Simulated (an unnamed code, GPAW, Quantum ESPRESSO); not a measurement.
# Angle-resolved view of monolayer T-VS2, part 4 of 7

Aim: the bands that angle-resolved photoemission would see on monolayer T-VS2, and the vacuum level.

unnamed code, Quantum ESPRESSO 7.5 and GPAW 26.7.0; DFT, PBEsol, plane-wave PAW, default files, scalar-relativistic (the session's first sound run).

So far, work function, upper face (eV): step 3 (relaxing the atoms, PBEsol) 5.49; step 4 (bands by layer, PBEsol) 5.47; step 6 (Quantum ESPRESSO: planar potential) 5.47.

### 7. Projected DOS and spectra

Level of this step: DFT, PBEsol, plane waves, ultrasoft GBRV pseudopotentials, scalar-relativistic (Quantum ESPRESSO).

projwfc.x splits the states by atom and shell, which the spectra need, since each shell has its own cross section.

Input file projwfc.in:

```
&projwfc
  prefix = 'pes'
  outdir = './tmp'
  filpdos = 'pes'
  ngauss = 0
  degauss = 0.01102
  DeltaE = 0.05
  Emin = -30.38
  Emax = 11.62
/
```

Run with:

```sh
OMP_NUM_THREADS=1 mpirun -n 4 projwfc.x -in projwfc.in > projwfc.out
```

The log of the run:

```text
[banner, memory and clock lines left out]
Program PROJWFC v.7.5 starts

          URL

     ./tmp/pes.save/

     IMPORTANT: XC functional enforced from input :
     Exchange-correlation= PBESOL
                           (   1   4  10   8   0   0   0)
     Any further DFT definition will be discarded
     Please, verify this is what you really want

     negative rho (up, down):  9.821E-04 1.270E-03

     Gaussian broadening (read from input): ngauss,degauss=   0    0.011020

     Calling projwave ....
     one sub-group per band group will be used

     linear algebra parallelized on   4 procs

  Problem Sizes
  natomwfc =           18
  nx       =            9
  nbnd     =           21
  nkstot   =           74
  npwx     =         1115
  nkb      =           54

     Atomic states used for projection
     (read from pseudopotential files):

     state #   1: atom   1 (S  ), wfc  1 (l=0 m= 1)
     state #   2: atom   1 (S  ), wfc  2 (l=1 m= 1)
     state #   3: atom   1 (S  ), wfc  2 (l=1 m= 2)
     state #   4: atom   1 (S  ), wfc  2 (l=1 m= 3)
     state #   5: atom   2 (V  ), wfc  1 (l=0 m= 1)
     state #   6: atom   2 (V  ), wfc  2 (l=1 m= 1)
     state #   7: atom   2 (V  ), wfc  2 (l=1 m= 2)
     state #   8: atom   2 (V  ), wfc  2 (l=1 m= 3)
     state #   9: atom   2 (V  ), wfc  3 (l=0 m= 1)
     state #  10: atom   2 (V  ), wfc  4 (l=2 m= 1)
     state #  11: atom   2 (V  ), wfc  4 (l=2 m= 2)
     state #  12: atom   2 (V  ), wfc  4 (l=2 m= 3)
     state #  13: atom   2 (V  ), wfc  4 (l=2 m= 4)
     state #  14: atom   2 (V  ), wfc  4 (l=2 m= 5)
     state #  15: atom   3 (S  ), wfc  1 (l=0 m= 1)
     state #  16: atom   3 (S  ), wfc  2 (l=1 m= 1)
     state #  17: atom   3 (S  ), wfc  2 (l=1 m= 2)
     state #  18: atom   3 (S  ), wfc  2 (l=1 m= 3)

 k =   0.0000000000  0.0000000000  0.0000000000
==== e(   1) =   -64.89271 eV ====
     psi = 0.968*[#   5]+0.011*[#   9]+0.009*[#   2]+0.009*[#  16]+0.002*[#   1]
          +0.002*[#  15]
    |psi|^2 = 1.000
==== e(   2) =   -38.82244 eV ====
     psi = 0.987*[#   6]+0.005*[#   1]+0.005*[#  15]+0.002*[#   2]+0.002*[#  16]

    |psi|^2 = 1.000
==== e(   3) =   -38.81138 eV ====
     psi = 0.499*[#   7]+0.499*[#   8]
    |psi|^2 = 1.000
==== e(   4) =   -38.81138 eV ====
     psi = 0.499*[#   7]+0.499*[#   8]
    |psi|^2 = 1.000
==== e(   5) =   -15.13013 eV ====
     psi = 0.433*[#   9]+0.270*[#   1]+0.270*[#  15]+0.016*[#   5]+0.006*[#   2]
          +0.006*[#  16]
    |psi|^2 = 1.000
==== e(   6) =   -13.88142 eV ====
     psi = 0.493*[#   1]+0.493*[#  15]+0.009*[#   6]
    |psi|^2 = 0.996
==== e(   7) =    -6.18288 eV ====
     psi = 0.322*[#   2]+0.322*[#  16]+0.215*[#  10]+0.041*[#   1]+0.041*[#  15]
          +0.032*[#   9]+0.016*[#   5]
    |psi|^2 = 0.988
==== e(   8) =    -3.10544 eV ====
     psi = 0.238*[#  13]+0.238*[#  14]+0.090*[#   3]+0.090*[#   4]+0.090*[#  17]
          +0.090*[#  18]+0.077*[#  11]+0.077*[#  12]
    |psi|^2 = 0.988
==== e(   9) =    -3.10544 eV ====
     psi = 0.238*[#  13]+0.238*[#  14]+0.090*[#   3]+0.090*[#   4]+0.090*[#  17]
          +0.090*[#  18]+0.077*[#  11]+0.077*[#  12]
    |psi|^2 = 0.988
==== e(  10) =    -2.74782 eV ====
     psi = 0.495*[#   2]+0.495*[#  16]+0.004*[#   6]
    |psi|^2 = 0.996
==== e(  11) =    -0.54643 eV ====
     psi = 0.332*[#  11]+0.332*[#  12]+0.153*[#  13]+0.153*[#  14]+0.003*[#   3]
          +0.003*[#   4]+0.003*[#  17]+0.003*[#  18]
    |psi|^2 = 0.981
==== e(  12) =    -0.54643 eV ====
     psi = 0.332*[#  11]+0.332*[#  12]+0.153*[#  13]+0.153*[#  14]+0.003*[#   3]
          +0.003*[#   4]+0.003*[#  17]+0.003*[#  18]
    |psi|^2 = 0.981
==== e(  13) =    -0.46576 eV ====
     psi = 0.730*[#  10]+0.116*[#   2]+0.116*[#  16]+0.004*[#   1]+0.004*[#  15]
          +0.001*[#   5]
    |psi|^2 = 0.971
==== e(  14) =     0.40465 eV ====
     psi = 0.247*[#   3]+0.247*[#   4]+0.247*[#  17]+0.247*[#  18]
    |psi|^2 = 0.992
==== e(  15) =     0.40465 eV ====
     psi = 0.247*[#   3]+0.247*[#   4]+0.247*[#  17]+0.247*[#  18]
    |psi|^2 = 0.992
==== e(  16) =     3.28007 eV ====
     psi = 0.157*[#   3]+0.157*[#   4]+0.157*[#  17]+0.157*[#  18]+0.101*[#  13]
          +0.101*[#  14]+0.079*[#  11]+0.079*[#  12]
    |psi|^2 = 0.989
[...]
psi = 0.157*[#   3]+0.157*[#   4]+0.157*[#  17]+0.157*[#  18]+0.101*[#  13]
          +0.101*[#  14]+0.079*[#  11]+0.079*[#  12]
[...]
psi = 0.053*[#   9]+0.019*[#   1]+0.019*[#  15]+0.015*[#  10]+0.005*[#   2]
          +0.005*[#  16]
[...]
psi = 0.073*[#   9]+0.026*[#   1]+0.026*[#  15]+0.014*[#  10]+0.007*[#   2]
          +0.007*[#  16]
[...]
k =   0.0000000000  0.0641500299  0.0000000000
[...]
psi = 0.968*[#   5]+0.010*[#   9]+0.009*[#   2]+0.009*[#  16]+0.002*[#   1]
          +0.002*[#  15]
[...]
psi = 0.986*[#   6]+0.004*[#   1]+0.004*[#  15]+0.002*[#   2]+0.002*[#  16]

[...]
psi = 0.498*[#   7]+0.498*[#   8]+0.001*[#   6]
[...]
psi = 0.499*[#   7]+0.499*[#   8]
[...]
psi = 0.425*[#   9]+0.272*[#   1]+0.272*[#  15]+0.015*[#   5]+0.006*[#   2]
          +0.006*[#  16]
[...]
+0.001*[#   3]+0.001*[#   4]+0.001*[#  17]+0.001*[#  18]
[...]
+0.033*[#   9]+0.015*[#   5]
[...]
+0.067*[#   4]+0.067*[#  17]+0.067*[#  18]+0.062*[#  11]+0.062*[#  12]

[...]
+0.091*[#  18]+0.082*[#  11]+0.082*[#  12]
[...]
+0.027*[#   4]+0.027*[#  17]+0.027*[#  18]+0.008*[#  11]+0.008*[#  12]
          +0.004*[#   6]
[...]
+0.053*[#   3]+0.053*[#   4]+0.053*[#  17]+0.053*[#  18]+0.013*[#   2]
          +0.013*[#  16]+0.004*[#   1]+0.004*[#  15]
[...]
+0.036*[#   4]+0.036*[#  17]+0.036*[#  18]
[...]
+0.029*[#  13]+0.029*[#  14]+0.004*[#   1]+0.004*[#  15]+0.003*[#   3]
          +0.003*[#   4]+0.003*[#  17]+0.003*[#  18]+0.001*[#   5]
[...]
+0.041*[#  11]+0.041*[#  12]+0.027*[#  13]+0.027*[#  14]+0.013*[#   2]
          +0.013*[#  16]+0.004*[#   9]+0.004*[#   1]+0.004*[#  15]
[...]
+0.039*[#  12]+0.028*[#  13]+0.028*[#  14]
[...]
+0.103*[#  14]+0.086*[#  11]+0.086*[#  12]+0.005*[#   1]+0.005*[#  15]

[...]
+0.098*[#  14]+0.084*[#  11]+0.084*[#  12]
[...]
+0.004*[#  16]
[...]
+0.006*[#  16]
[...]
+0.002*[#  17]+0.002*[#  18]+0.001*[#   2]+0.001*[#  16]
[...]
+0.002*[#  12]
[...]
+0.006*[#   6]+0.001*[#   9]
[...]
+0.004*[#   8]+0.003*[#   5]
[...]
+0.014*[#  18]+0.009*[#   1]+0.009*[#  15]+0.006*[#   9]
[...]
+0.016*[#  12]+0.013*[#   9]+0.004*[#   1]+0.004*[#  15]
[...]
+0.001*[#  11]+0.001*[#  12]
[...]
k =   0.0000000000  0.3849001794  0.0000000000
[...]
+0.002*[#   1]+0.002*[#  15]
[...]
+0.001*[#  18]
[...]
+0.001*[#   1]+0.001*[#  15]
[...]
+0.004*[#   6]+0.004*[#   9]+0.001*[#   2]+0.001*[#  16]
[...]
+0.002*[#  12]+0.002*[#   5]
[...]
k =   0.0000000000  0.4490502093  0.0000000000
[...]
+0.002*[#   9]+0.002*[#  15]
[...]
k =   0.0000000000  0.5132002392  0.0000000000
[...]
k =   0.0000000000 -0.5773502691  0.0000000000
[...]
psi = 0.477*[#  13]+0.477*[#  14]+0.022*[#  11]+0.022*[#  12]
[...]
psi = 0.008*[#   2]+0.008*[#  16]
[...]
k =   0.0555555556  0.0962250449  0.0000000000
[...]
psi = 0.498*[#   7]+0.498*[#   8]+0.001*[#   9]
[...]
psi = 0.492*[#   7]+0.492*[#   8]+0.013*[#   6]
[...]
psi = 0.001*[#  13]+0.001*[#  14]
[...]
k =   0.0555555556  0.1603750748  0.0000000000
[...]
psi = 0.497*[#   7]+0.497*[#   8]+0.003*[#   9]
[...]
psi = 0.494*[#   7]+0.494*[#   8]+0.010*[#   6]
[...]
psi = 0.002*[#  13]+0.002*[#  14]
[...]
psi = 0.002*[#  13]+0.002*[#  14]
[...]
k =   0.0555555556  0.2245251047  0.0000000000
[...]
psi = 0.498*[#   7]+0.498*[#   8]+0.002*[#   6]
[...]
k =   0.0555555556  0.2886751346  0.0000000000
[...]
k =   0.0555555556  0.3528251645  0.0000000000
[...]
k =   0.0555555556  0.4169751944  0.0000000000
[...]
k =   0.0555555556  0.4811252243  0.0000000000
[...]
k =   0.0555555556  0.5452752542  0.0000000000
[...]
k =   0.1111111111  0.1924500897  0.0000000000
[...]
psi = 0.496*[#   7]+0.496*[#   8]+0.004*[#   6]
[...]
psi = 0.003*[#  13]+0.003*[#  14]
[...]
k =   0.1111111111  0.2566001196  0.0000000000
[...]
psi = 0.497*[#   7]+0.497*[#   8]+0.002*[#   6]
[...]
psi = 0.005*[#  13]+0.005*[#  14]+0.001*[#  11]+0.001*[#  12]
[...]
psi = 0.005*[#  13]+0.005*[#  14]
[...]
k =   0.1111111111  0.3207501495  0.0000000000
[...]
psi = 0.497*[#   7]+0.497*[#   8]+0.001*[#   6]
[...]
+0.004*[#   2]+0.004*[#  16]+0.0
[... cut ...]
[...]
k =   0.1111111111  0.1924500897  0.0000000000
[...]
psi = 0.498*[#   7]+0.498*[#   8]
[...]
psi = 0.004*[#  13]+0.004*[#  14]+0.001*[#  11]+0.001*[#  12]
[...]
psi = 0.003*[#  13]+0.003*[#  14]
[...]
k =   0.1111111111  0.2566001196  0.0000000000
[...]
psi = 0.498*[#   7]+0.498*[#   8]
[...]
+0.005*[#   6]+0.002*[#  10]+0.001*[#   1]+0.001*[#  15]
[...]
+0.031*[#  16]+0.014*[#   9]+0.005*[#   1]+0.005*[#  15]
[...]
psi = 0.005*[#  13]+0.005*[#  14]+0.001*[#  11]+0.001*[#  12]
[...]
psi = 0.005*[#  13]+0.005*[#  14]
[...]
k =   0.1111111111  0.3207501495  0.0000000000
[...]
+0.003*[#  17]+0.003*[#  18]+0.001*[#   1]+0.001*[#  15]
[...]
psi = 0.498*[#   7]+0.498*[#   8]
[...]
+0.002*[#  12]
[...]
+0.005*[#   6]
[...]
+0.001*[#  11]+0.001*[#  12]
[...]
+0.015*[#  10]+0.008*[#   1]+0.008*[#  15]
[...]
+0.039*[#  10]+0.018*[#   1]+0.018*[#  15]+0.003*[#   9]
[...]
+0.019*[#  18]+0.002*[#   1]+0.002*[#  15]+0.001*[#   9]
[...]
+0.024*[#  12]+0.004*[#   1]+0.004*[#  15]
[...]
+0.022*[#  16]+0.015*[#   9]+0.002*[#   1]+0.002*[#  15]
[...]
+0.012*[#   1]+0.012*[#  15]
[...]
+0.027*[#   1]+0.027*[#  15]+0.002*[#  10]
[...]
+0.002*[#  16]
[...]
+0.002*[#  11]+0.002*[#  12]
[...]
+0.002*[#  16]
[...]
+0.002*[#  18]
[...]
k =   0.1111111111  0.3849001794  0.0000000000
[...]
+0.002*[#   1]+0.002*[#  15]
[...]
psi = 0.497*[#   7]+0.497*[#   8]
[...]
+0.001*[#   1]+0.001*[#  15]
[...]
+0.003*[#   5]
[...]
+0.004*[#   6]+0.002*[#   9]+0.001*[#   2]+0.001*[#  16]
[...]
+0.001*[#   6]+0.001*[#   7]+0.001*[#   8]
[...]
+0.001*[#   6]
[...]
+0.002*[#  12]+0.001*[#   5]
[...]
+0.008*[#   1]+0.008*[#  15]+0.006*[#  10]+0.001*[#   9]
[...]
+0.034*[#  14]+0.018*[#   1]+0.018*[#  15]+0.006*[#   9]+0.001*[#   7]
          +0.001*[#   8]
    |psi|^2 = 0.977
==== e(  12) =    -2.33106 eV ====
     psi = 0.205*[#   2]+0.205*[#  16]+0.105*[#   3]+0.105*[#   4]+0.105*[#  17]
          +0.105*[#  18]+0.042*[#  13]+0.042*[#  14]+0.019*[#  11]+0.019*[#  12]
          +0.010*[#   1]+0.010*[#  15]+0.005*[#   6]+0.004*[#   9]+0.004*[#  10]

    |psi|^2 = 0.988
==== e(  13) =    -0.29248 eV ====
     psi = 0.225*[#  10]+0.171*[#  13]+0.171*[#  14]+0.065*[#  11]+0.065*[#  12]
          +0.061*[#   2]+0.061*[#  16]+0.038*[#   3]+0.038*[#   4]+0.038*[#  17]
          +0.038*[#  18]+0.002*[#   1]+0.002*[#  15]
    |psi|^2 = 0.978
==== e(  14) =     0.76853 eV ====
     psi = 0.303*[#  13]+0.303*[#  14]+0.074*[#  10]+0.048*[#   3]+0.048*[#   4]
          +0.048*[#  17]+0.048*[#  18]+0.027*[#   2]+0.027*[#  16]+0.026*[#  11]
          +0.026*[#  12]+0.002*[#   1]+0.002*[#  15]
    |psi|^2 = 0.984
==== e(  15) =     1.38268 eV ====
     psi = 0.437*[#  10]+0.175*[#  13]+0.175*[#  14]+0.031*[#   3]+0.031*[#   4]
          +0.031*[#  17]+0.031*[#  18]+0.020*[#  11]+0.020*[#  12]+0.017*[#   9]
          +0.013*[#   2]+0.013*[#  16]
    |psi|^2 = 0.994
==== e(  16) =     2.34336 eV ====
     psi = 0.239*[#  11]+0.239*[#  12]+0.079*[#   3]+0.079*[#   4]+0.079*[#  17]
          +0.079*[#  18]+0.034*[#  13]+0.034*[#  14]+0.024*[#   2]+0.024*[#  16]
          +0.010*[#   1]+0.010*[#  15]+0.003*[#   9]
    |psi|^2 = 0.933
==== e(  17) =     3.26924 eV ====
     psi = 0.230*[#  11]+0.230*[#  12]+0.082*[#   2]+0.082*[#  16]+0.048*[#   3]
          +0.048*[#   4]+0.048*[#  17]+0.048*[#  18]+0.040*[#  13]+0.040*[#  14]
          +0.028*[#   1]+0.028*[#  15]+0.003*[#  10]
    |psi|^2 = 0.959
==== e(  18) =     6.54244 eV ====
     psi = 0.007*[#  13]+0.007*[#  14]+0.005*[#  10]+0.002*[#   3]+0.002*[#   4]
          +0.002*[#  17]+0.002*[#  18]
    |psi|^2 = 0.030
==== e(  19) =     6.95626 eV ====
     psi = 0.030*[#   9]+0.003*[#  13]+0.003*[#  14]+0.002*[#  10]+0.002*[#   2]
          +0.002*[#  16]+0.001*[#   1]+0.001*[#  15]+0.001*[#
```

This step gave:

```
share of occupied states in no projected shell : 0.0122 of the occupied states in the window
DOS at the Fermi level                         : 1.960 states/eV/cell
```

This run's widths, added to any smearing of the DOS itself: Gaussian 0.15 eV, Lorentzian 0.2 eV plus 0.05 an eV of depth. Intensity against binding energy, zero at the Fermi level; values in % of the maximum within 13 eV:

```tsv
binding energy (eV)	21.2 eV	60 eV	1486.7 eV	5414.7 eV
-1	2.21	2.53	0.995	0.433
0	32.8	46.4	9.63	2.46
1	40.5	42.6	15.4	4.68
2	68.8	59.0	31.5	11.7
3	92.6	93.3	39.8	14.9
4	64.2	60.0	29.7	11.9
5	73.5	61.4	34.9	13.8
6	26.4	22.8	13.5	6.18
7	4.82	4.55	3.19	1.86
8	1.79	2.15	2.19	1.69
9	1.02	1.83	2.66	2.39
10	0.671	2.38	4.50	4.33
11	0.480	5.24	11.5	11.4
12	-	29.0	66.9	66.9
13	-	33.8	80.3	80.6
14	-	12.1	31.5	32.1
15	-	4.10	10.5	10.8
16	-	1.57	3.70	3.72
```

Spectra as before, but with a recipe of its own (widths, and in some runs the light), which changes peak heights and what is resolved: Gaussian 0.15 eV, Lorentzian 0.2 eV plus 0.05 times the binding energy, unpolarised light, analyser at 90°, emission 75° from the normal, Fermi edge at 300 K; some photon energies differ too.

(Continued in part 5 of 7.)

[Logs are printed without paths, hosts, clocks, repeated set-up lines and the standing remarks that a program may print on its own settings, such as how far it seeks lower states.]

[Hosts, paths, dates, database ids (printed as entryN), source tags and the programs' standing remarks are cut or masked in the printed files.]

[Maps of the electrostatic potential energy from the unnamed code leave out the sawtooth potential of an applied field or a dipole correction, so their vacuum need not be flat; work functions include it.]
